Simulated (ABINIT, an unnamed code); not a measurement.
## Ba2H6Ru (Fm-3m): G0W0 with ABINIT, start to end

Wanted: ground state, empty states, screening and self-energy for Ba2H6Ru (Fm-3m).

Calculated with ABINIT 10.8.3; LDA and many-body steps on it, plane waves.

Most raw output is cut from this account.

### Step 1. The structure

The structure is cubic, space group Fm-3m (No. 225). The conventional cell has a = 8.067 Å, b = 8.067 Å, c = 8.067 Å, α = 90.00°, β = 90.00°, γ = 90.00°. Nearest to Ba lie 12 H at 2.87 Å. Nearest to H lie 1 Ru at 1.73 Å and 4 H at 2.44 Å and 4 Ba at 2.87 Å. Nearest to Ru lie 6 H at 1.73 Å. Farther neighbours are not listed.

The cell and positions are those that the Materials Project relaxed with its own functionals (PBE, PBE+U or r2SCAN), kept fixed. Spin-orbit coupling is left out unless a step names it.

### Step 2. Ground state

This step: ABINIT 10.8.3; DFT, LDA, plane waves, norm-conserving pseudopotentials.

The ground-state density comes first.

run.abi

```
acell 3*1.0 Angstrom
rprim 
  -0.000000000000 4.033653720000 4.033653720000
  4.033653720000 -0.000000000000 4.033653720000
  4.033653720000 4.033653720000 -0.000000000000
ntypat 3
znucl 56 1 44
natom 9
typat 1 1 2 2 2 2 2 2 3
xred 
  0.750000000000 0.750000000000 0.750000000000
  0.250000000000 0.250000000000 0.250000000000
  0.785767060000 0.785767060000 0.214232940000
  0.214232940000 0.785767060000 0.214232940000
  0.785767060000 0.214232940000 0.214232940000
  0.214232940000 0.214232940000 0.785767060000
  0.785767060000 0.214232940000 0.785767060000
  0.214232940000 0.785767060000 0.785767060000
  0.000000000000 0.000000000000 0.000000000000
pp_dirpath "pseudos"
pseudos "Ba.upf, H.upf, Ru.upf"
ecut 40
ngkpt 4 4 4
nshiftk 1
shiftk 0 0 0
kptopt 1
chksymbreak 0
nband 29
occopt 1
tolvrs 1e-10
nstep 60
prtwf 0
optforces 0
optstress 0
indata_prefix "in"
outdata_prefix "out"
tmpdata_prefix "tmp"
```

On the command line:

```bash
$ OMP_NUM_THREADS=1 mpirun -n 4 abinit run.abi > log
```

It took 45 s on 4 MPI ranks of Arm Neoverse N1, shared host; peak memory 0.53 GiB.

This step gave:

| Item | Value |
| --- | --- |
| total energy | -4383.9658 eV |
| gap | 1.676 eV |
| k of the valence top | 0, 0, 0 |
| k of the conduction bottom | 0.5, 0.5, 0 |
| least direct gap | 1.908 eV |

The gap is indirect, with the least direct gap 0.23 eV higher.

### Step 3. Bands along the symmetry lines

The cheap functional maps the bands first; the places of the edges decide which points the dearer methods must see.

run.abi: that of step 2 with these lines changed.

```diff
@@ -22,14 +22,40 @@
 ecut 40
-ngkpt 4 4 4
-nshiftk 1
-shiftk 0 0 0
-kptopt 1
-chksymbreak 0
-nband 29
-occopt 1
-tolvrs 1e-10
-nstep 60
+iscf -2
+irdden 1
+kptopt 0
+nkpt 26
+kpt 
+  0.00000000 0.00000000 0.00000000
+  0.12500000 0.00000000 0.12500000
+  0.25000000 0.00000000 0.25000000
+  0.37500000 0.00000000 0.37500000
+  0.50000000 0.00000000 0.50000000
+  0.53125000 0.06250000 0.53125000
+  0.56250000 0.12500000 0.56250000
+  0.59375000 0.18750000 0.59375000
+  0.62500000 0.25000000 0.62500000
+  0.37500000 0.37500000 0.75000000
+  0.28125000 0.28125000 0.56250000
+  0.18750000 0.18750000 0.37500000
+  0.09375000 0.09375000 0.18750000
+  0.00000000 0.00000000 0.00000000
+  0.12500000 0.12500000 0.12500000
+  0.25000000 0.25000000 0.25000000
+  0.37500000 0.37500000 0.37500000
+  0.50000000 0.50000000 0.50000000
+  0.50000000 0.43750000 0.56250000
+  0.50000000 0.37500000 0.62500000
+  0.50000000 0.31250000 0.68750000
+  0.50000000 0.25000000 0.75000000
+  0.50000000 0.18750000 0.68750000
+  0.50000000 0.12500000 0.62500000
+  0.50000000 0.06250000 0.56250000
+  0.50000000 0.00000000 0.50000000
+istwfk *1
+nband 28
+nbdbuf 2
+tolwfr 1e-08
+nstep 40
 prtwf 0
-optforces 0
-optstress 0
+prtvol 0
 indata_prefix "in"
```

Wall time 77 s (4 MPI ranks); peak memory 0.48 GiB; 5.1 min of CPU time.

Numbers from this step:

- gap: 1.676 eV
- k of the valence top: 0, 0, 0
- k of the conduction bottom: 0.5, 0, 0.5
- least direct gap: 1.908 eV

The gap is 1.676 eV, as in the run before at this level.

The electronic bands at the labelled points (eV, zero at the top of the highest filled band):

| point | band 18 | band 19 | band 20 | band 21 | band 22 | band 23 | band 24 | band 25 |
| --- | --- | --- | --- | --- | --- | --- | --- | --- |
| Γ | -2.51 | 0.00 | 0.00 | 0.00 | 2.65 | 2.65 | 3.60 | 6.78 |
| halfway | -1.98 | -0.23 | -0.07 | -0.07 | 2.51 | 2.53 | 4.53 | 4.75 |
| X | -1.29 | -0.60 | -0.23 | -0.23 | 1.68 | 2.33 | 3.27 | 3.87 |
| halfway | -1.30 | -0.51 | -0.23 | -0.23 | 1.70 | 2.45 | 3.28 | 3.69 |
| U | -1.36 | -0.36 | -0.25 | -0.22 | 1.79 | 2.80 | 3.34 | 3.38 |
| jump to K | -1.36 | -0.36 | -0.25 | -0.22 | 1.79 | 2.80 | 3.34 | 3.38 |
| halfway | -1.99 | -0.22 | -0.10 | -0.08 | 2.61 | 2.93 | 3.79 | 4.91 |
| Γ | -2.51 | 0.00 | 0.00 | 0.00 | 2.65 | 2.65 | 3.60 | 6.78 |
| halfway | -2.14 | -0.14 | -0.07 | -0.07 | 2.80 | 2.80 | 4.32 | 4.61 |
| L | -1.71 | -0.40 | -0.17 | -0.17 | 3.13 | 3.13 | 3.33 | 4.00 |
| halfway | -1.54 | -0.35 | -0.21 | -0.19 | 2.15 | 3.14 | 3.41 | 3.56 |
| W | -1.36 | -0.30 | -0.30 | -0.21 | 1.75 | 3.04 | 3.04 | 3.57 |
| halfway | -1.33 | -0.45 | -0.25 | -0.22 | 1.71 | 2.56 | 3.26 | 3.69 |
| X | -1.29 | -0.60 | -0.23 | -0.23 | 1.68 | 2.33 | 3.27 | 3.87 |

### Step 4. Empty states on the mesh, 2×2×2 mesh, 93 bands

The sums over transitions need many empty states on a uniform mesh; this step solves for them.

run.abi

```
acell 3*1.0 Angstrom
rprim 
  -0.000000000000 4.033653720000 4.033653720000
  4.033653720000 -0.000000000000 4.033653720000
  4.033653720000 4.033653720000 -0.000000000000
ntypat 3
znucl 56 1 44
natom 9
typat 1 1 2 2 2 2 2 2 3
xred 
  0.750000000000 0.750000000000 0.750000000000
  0.250000000000 0.250000000000 0.250000000000
  0.785767060000 0.785767060000 0.214232940000
  0.214232940000 0.785767060000 0.214232940000
  0.785767060000 0.214232940000 0.214232940000
  0.214232940000 0.214232940000 0.785767060000
  0.785767060000 0.214232940000 0.785767060000
  0.214232940000 0.785767060000 0.785767060000
  0.000000000000 0.000000000000 0.000000000000
pp_dirpath "pseudos"
pseudos "Ba.upf, H.upf, Ru.upf"
ecut 40
ngkpt 2 2 2
nshiftk 1
shiftk 0 0 0
kptopt 1
chksymbreak 0
iscf -2
irdden 1
istwfk *1
nband 93
nbdbuf 8
tolwfr 1e-09
nstep 60
prtvol 0
indata_prefix "in"
outdata_prefix "out"
tmpdata_prefix "tmp"
```

Wall time 57 s (4 MPI ranks); peak memory 0.42 GiB; 3.8 min of CPU time.

This step gave:

| Item | Value |
| --- | --- |
| gap | 1.676 eV |
| k of the valence top | 0, 0, 0 |
| k of the conduction bottom | 0.5, 0.5, 0 |
| least direct gap | 1.908 eV |
| k points computed | 3 |
| lowest point of the top converged band, above the valence top | 28.93 eV |

On this mesh the gap is 1.676 eV.

### Step 5. Screening, 2×2×2 mesh, 85 bands, screening to 98 eV

The RPA dielectric matrix is built and inverted for each q.

This step: RPA screening on LDA, plane waves, norm-conserving pseudopotentials.

run.abi: that of step 4 with these lines changed.

```diff
@@ -27,10 +27,11 @@
 chksymbreak 0
-iscf -2
-irdden 1
 istwfk *1
-nband 93
-nbdbuf 8
-tolwfr 1e-09
-nstep 60
-prtvol 0
+occopt 1
+irdwfk 1
+optdriver 3
+nband 85
+ecuteps 3.6
+inclvkb 2
+awtr 1
+symchi 1
 indata_prefix "in"
```

Run time: 24 s. Hardware: 4 MPI ranks; peak memory 1.4 GiB.

Numbers from this step:

- ε∞ with local fields, on this mesh, along the program's q direction: 4.654
- the same without local fields: 5.699
- plasma frequency: 21.00 eV
- plane waves in the screening matrix: 283

Local fields lower ε∞ by 18 %. On a Γ-centred mesh this coarse the value itself is usually too large, while a short band sum pulls it down.

### Step 6. Self-energy, 2×2×2 mesh, 85 bands, screening to 98 eV

The self-energy is evaluated for the states that the input lists, and the levels follow from it, in one-shot runs by the linearised quasiparticle equation.

This step: G0W0 on LDA, plane waves, norm-conserving pseudopotentials.

run.abi: that of step 5 with these lines changed.

```diff
@@ -30,8 +30,17 @@
 irdwfk 1
-optdriver 3
+optdriver 4
 nband 85
+gwcalctyp 0
+ecutsigx 40
+symsigma 1
+nkptgw 2
+kptgw 
+  0.0000000000 0.0000000000 0.0000000000
+  0.5000000000 0.5000000000 0.0000000000
+bdgw 
+  19 23
+  20 23
 ecuteps 3.6
-inclvkb 2
-awtr 1
-symchi 1
+irdscr 1
+ppmodel 1
 indata_prefix "in"
```

Wall time 12 s (4 MPI ranks); peak memory 1.3 GiB; 48 s of CPU time.

Numbers from this step:

```yaml
g0w0_gap_on_the_points_computed: 2.518 eV
starting_gap_on_the_mesh: 1.676 eV
k_of_the_valence_top: 0, 0, 0
k_of_the_conduction_bottom: 0.5, 0.5, 0
z_at_the_valence_top: 0.77
z_at_the_conduction_bottom: 0.82
least_direct_g0w0_gap_on_the_computed_points: 2.793 eV
```

The gap on the mesh goes from 1.68 eV to 2.52 eV, a correction of +0.84 eV.

Limits: finite bands, cutoff and mesh; no spin polarisation; d states lean on the start; no spin-orbit coupling; coarse k mesh. v1 is the top filled band, c1 the lowest empty one. The levels before and after the correction (eV, zero at the valence-band top of each column):

|  | conduction bottom | valence top |
| --- | --- | --- |
| Kohn-Sham | 1.68 | 0.00 |
| G0W0 | 2.52 | 0.00 |

|  | level | energy (eV) |
| --- | --- | --- |
| Kohn-Sham | Γ v3-v1 | 0.000 |
| Kohn-Sham | Γ c1-c2 | 2.653 |
| Kohn-Sham | (0.5 0.5 0) v2-v1 | -0.232 |
| Kohn-Sham | (0.5 0.5 0) c1 | 1.676 |
| Kohn-Sham | (0.5 0.5 0) c2 | 2.325 |
| G0W0 | Γ v3-v1 | 0.000 |
| G0W0 | Γ c1-c2 | 3.727 |
| G0W0 | (0.5 0.5 0) v2-v1 | -0.275 |
| G0W0 | (0.5 0.5 0) c1 | 2.518 |
| G0W0 | (0.5 0.5 0) c2 | 3.082 |

### Step 7. Where the time went

Times are wall times on 4 MPI ranks of Arm Neoverse N1, shared host, good to a factor of about two.

| step | time | share | memory (GiB) |
| --- | --- | --- | --- |
| ground state | 45 s | 21 % | 0.53 |
| bands along the symmetry lines | 77 s | 36 % | 0.48 |
| empty states on the mesh | 57 s | 26 % | 0.42 |
| screening | 24 s | 11 % | 1.4 |
| self-energy | 12 s | 6 % | 1.3 |

### Step 8. Results

* LDA gap: 1.68 eV, indirect
* G0W0 gap on the mesh: 2.52 eV
* GW settings: 2×2×2 mesh, 85 bands, screening to 98 eV, Godby-Needs plasmon pole
* known limits: not at the basis limit; no spin polarisation; d states lean on the start; no spin-orbit coupling; coarse k mesh

In words: G0W0 moves the gap on the mesh from 1.68 eV to 2.52 eV (+0.84 eV), with Z of 0.77 and 0.82 at the edges. Local fields lower the RPA ε∞ on this mesh from 5.70 to 4.65; a Γ-centred mesh this coarse tends to raise both, most where the direct gap is narrow, while a short band sum lowers them. Only 2 of the mesh's irreducible points were corrected, so a valley elsewhere could overtake. Bands and cutoff are finite, so the gap is not at the basis limit. The miss can reach some tenths of an eV and take either sign; the mesh is an error of its own. In the G0W0 run levels were corrected at 2 k points alone, so a gap called «on the mesh» is the least over those, and an edge elsewhere would be missed. The 2×2×2 mesh is coarse for this cell, which bears on the long-range parts of exchange and screening. The runs have no spin polarisation. For a closed low-spin shell that is the natural state; where a d or f shell is open it is a constraint, and the gap is then not the crystal's own. With d states at the gap, one-shot GW leans hard on its start. The many-body steps are scalar-relativistic: spin-orbit coupling is not in them.

[Paths, hosts, dates, memory and timing lines, banners, echoed tables and standing remarks are left out of the program output.]

[Logs are printed without paths, hosts, clocks, repeated set-up lines and the standing remarks that a program may print on its own settings, such as how far it seeks lower states.]

[Runs of the session that timed out or met a known fault of the program may be left out.]

[Hosts, paths, dates, database ids (printed as entryN), source tags and the programs' standing remarks are cut or masked in the printed files.]

[G0W0 gaps are taken among the corrected bands and points alone; a level outside them can change the order at an edge.]

[Where the unnamed code stands beside ABINIT at settings called matched, ABINIT's density can come from a denser mesh and the files from another edition; pairs whose starting gaps differed by over 0.03 eV were left out, so agreement reads better than it is.]
